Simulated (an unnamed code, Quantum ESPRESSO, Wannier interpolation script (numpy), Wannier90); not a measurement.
# PdRh: intrinsic spin Hall effect, part 2 of 2

How well does PdRh turn a charge current into a spin current?

unnamed code; PBE, plane waves, spinors with spin–orbit coupling; Wannier interpolation.

So far. Step 4 (Sums over the zone): The model follows the run's bands within 1.5 eV of the Fermi energy to 3.4 meV r.m.s. and 40 meV at worst, inside the 50 and 400 meV that were set as limits. Step 4 (Sums over the zone): On the meshes from coarse to fine the spin Hall component z:xy at 300 K reads 961, 967 and 1098 (hbar/e) S/cm. The last step changes it by about 12 %, so the sum is not converged.

## (5) A variant

Level of this step: Wannier interpolation of PBE plane-wave DFT on spinors with spin-orbit coupling, PAW potentials; rigid bands, intrinsic parts (Wannier interpolation script (numpy)).

This run tests a mistake that is easy to make.

Input file berry.in:

```
seed = w
model = projections
fermi_energy = 19.98173
temperature = 300
threads = 4
electrons = 19
meshes = 18 18 18  42 42 42
reduce_mesh = true
subspace_iterations = 15
spread_steps = 150
start = atomic
l_leaves_out = 2 5  # p shells of the metals
broadening = 0.05
outer_window = 12.52 20.98
frozen_window = 12.52 19.98
bands_file = bands.tsv
path = 0 0 0  0.5 0.5 0.5  0.81241416 0.18758584 0.5  0.5 -0.18758584 0.18758584  0.5 0 -0  0 0 0
check_window = 1.5
```

Command:

```console
python berry.py berry.in
```

Numbers of over 12 decimals in the logs are rounded to 6 here.

Output:

```text
Wannier interpolation of Berry-phase quantities

 bands 88, functions 36, k-points 216 (6 6 6), neighbours 8
 states in the outer window: 20 to 24; frozen: 12 to 24
 Error: fewer states in the outer window than functions at some k-point
```

Elapsed: 4 s, on 4 threads of Arm Neoverse V2, shared host; peak memory 1 GiB.

The run ended with an error.

The program's message: “Error: fewer states in the outer window than functions at some k-point”

The change that led to it: outer_window = "12.52 20.98" and frozen_window = "12.52 19.98".

The subspace is picked from the outer window, which must hold at least as many states as functions at every k-point. Its top has to go up.

## (6) A changed input

This run tests a mistake that is easy to make.

Input file input.yaml:

```yaml
crystal:
  lattice:
    - [1.3792149729, 0.7962901359, 4.4952460509]
    - [-1.3792149729, 0.7962901359, 4.4952460509]
    - [0.0, -1.5925802718, 4.4952460509]
  atoms:
    - { symbol: Pd, position: [0.0, 0.0, 0.0] }
    - { symbol: Rh, position: [0.5, 0.5, 0.5] }
kpoints:
  mp_grid: { grid: [9, 9, 9] }
scf:
  occupations: { method: fermi_dirac, width: 0.05 }
  n_extra_bands: 19
  max_iter: 120
  lower_state_search: "off"
hamiltonian:
  xc: pbe
  pseudopotentials: { kind: paw_fr, paw: { folder: soft_1 } }
magnetization:
  noncollinear: true
  spin_orbit: true
checkpoint:
  read: ck
output:
  wannier:
    kmesh: [2, 2, 2]
    projections:
      - { species: Pd, l: s, shell: 5 }
      - { species: Pd, l: p, shell: 5 }
      - { species: Pd, l: d, shell: 4 }
      - { species: Rh, l: s, shell: 5 }
      - { species: Rh, l: p, shell: 5 }
      - { species: Rh, l: d, shell: 4 }
    seedname: w
    disentanglement:
      window: [12.52, 61.23]
      frozen_window: [12.52, 22.98]
      conv_tol: 1.0e-07
      mix: 1.0
    minimise: true
    stability_check: false
    conv_tol: 1.0e-05
    max_iter: 1500
    write_tb: true
```

Command:

```console
dft run input.yaml --threads 4 --pin off --max-ram 9216MiB --backend cpu --events-out ev --progress --plain --runs-dir out
```

Output:

```text
[...]
Crystal: 2 atoms, lattice volume = 29.622 Å³
Basis set: ecut = 420 eV, 555 PW (Γ), FFT grids on a1−a3, a2−a3, a3
Bands: 54, of which v1, the nominal top of the filled ones, is band 35 counted from 1 (34 counted from 0)
Symmetry: 12 space group operations + 12 with time reversal
[...]
k-points: 85 of 729
Projection manifold: j_resolved (fully-relativistic pseudo-atomic orbitals)
[...]
SCF iter   3: F=-13379.553536 eV  HF=-13379.553536 eV  |F-HF|=3.67e-9  |Δ(HF+E_count)|=   2.72e-9  Δρ=6.54e-6  dr2=1.10e-8  dr2_m=0.00e0 (ungated)  ethr=6.34e-11  |M|=0.00e0 ∫|m|=0.00e0 μB  |m|>n=0.0e0 m-floor=0.0e0 τ_xc=0.0e0  ⟨swp⟩=1.0  Hψ=4967  notcnv=0
SCF 1 converged in 3 iterations: F = -13379.553536 eV  dr2 = 1.10e-8
[...]
SCF converged after 3 iterations
Magnetization: |M| = 0.0000 μB,  M = (+0.0000, +0.0000, +0.0000) μB
Absolute magnetization: 0.0000 μB (∫|m|)
  site 0: m = (+0.0000, +0.0000, +0.0000) μB, |m| = 0.0000 μB  (R = 1.14 Å)
  site 1: m = (+0.0000, +0.0000, +0.0000) μB, |m| = 0.0000 μB  (R = 1.14 Å)
Free energy (F): -13379.553536 eV
[...]
Internal energy: -13379.518941 eV  (E = F + TS)
E sigma→0 (E₀):  -13379.536239 eV
Entropy (-TS):   -0.034595 eV (-17.298 meV/atom)
Fermi energy:    19.981790 eV
[...]
--- Band table (eV; the first three rows and the last of 85) ---
  k-point 0: bands = [... 31 lower, 18.8536, 18.8798, 18.8798, 20.1907, 20.1907, 20.3669, 20.3669, 20.8548, ... 15 higher]
  k-point 1: bands = [... 31 lower, 18.5763, 18.9211, 18.9211, 18.9647, 18.9647, 20.1633, 20.1633, 22.6483, ... 15 higher]
  k-point 2: bands = [... 31 lower, 17.9913, 18.5620, 18.5620, 19.3037, 19.3037, 19.8787, 19.8787, 24.6336, ... 15 higher]
  k-point 84: bands = [... 31 lower, 18.0655, 18.3893, 18.3893, 18.8585, 18.8585, 19.6052, 19.6052, 20.0175, ... 15 higher]
Wannier search: line search 1 of at most 1500: gauge-dependent spread (as the search counts it) 11.3497986 Å², largest recent change 2.1e0 Å² against conv_tol 1.0e-5 Å², 0 stops escaped
[...]
WARN: <dir> 140 periodic images of 136 elements of H(R) lie 4.88e-4 to 1.95e-3 Å beyond their element's nearest image, near the 9.77e-4 Å window within which an element is shared among its images; whether they share it moves the interpolated H(k) by 1.5e-1 eV (Frobenius norm, root mean square over the Brillouin zone); at the model's own mesh points H(k) does not change
```

The job ended after 9.7 s (4 threads; peak memory 0.59 GiB).

The run finished. A setting was moved off its sound value on purpose, so it serves as a test and not as the result.

The fault put into the input: a mesh of two points an axis.

Two points an axis resolve hoppings to the nearest cells alone, so the interpolation fails between the points. The mesh has to be finer.

## (7) By hand

The volume an atom is 14.81 Å³, and its cube root, d = 2.46 Å, serves as a length scale. One conductance quantum over that length gives (e²/h)/d = 3.874×10⁻⁵ S / 2.46×10⁻⁸ cm = 1575 S/cm. The computed 1098 (ħ/e) × S/cm is 0.70 of that. For a sample with a resistivity of 50 μΩ cm (σ = 2×10⁴ S/cm, a value assumed for the example) the spin Hall angle, θ = (2e/ħ) σ_s/σ, would be 2 × 1098/20000 = 11 %; authors who leave out the factor 2 quote half of that.

## (8) Results

| Item | Value |
| --- | --- |
| spin Hall conductivity z:xy (spin:current,field) at 300 K | 1098 (hbar/e) S/cm |
| orbital Hall conductivity z:xy at 300 K, atom-centred L of d and f shells and p of p-block atoms | 2372 (hbar/e) S/cm |
| Wannier functions | 36, miss along the path 3.4 meV r.m.s. near the Fermi energy |

What this shows: The spin Hall conductivity z:xy is 1098 (hbar/e) S/cm, a sizeable value. Within ±1.0 eV this spin Hall component is largest in size, about 1481, with the Fermi energy shifted by 0.20 eV; away from zero shift the mesh wasn't checked. Along the transition series the intrinsic spin Hall conductivity tends to be negative up to about seven s and d electrons an atom and positive beyond, following the sign of L·S. This crystal has 9.5, and its sign follows the trend. Only the intrinsic part is computed; wherever there are carriers, scattering adds side-jump and skew parts of either sign. The cell comes from a database of computed structures and need not be a phase that has been made.

[Logs and program files are shortened in this print: banners, set-up blocks, solver, clock and traceback lines can be left out without a mark of their own.]

[Logs are printed without paths, hosts, clocks, repeated set-up lines and the standing remarks that a program may print on its own settings, such as how far it seeks lower states.]

[Hosts, paths, dates, database ids (printed as entryN), source tags and the programs' standing remarks are cut or masked in the printed files.]

[Where a cell is said to come from a database of computed structures, the database is the Materials Project.]

[Lattice constants of own cells that a recipe calls measured were typed without a cited source.]

[This study's Quantum ESPRESSO runs used version 7.5.]
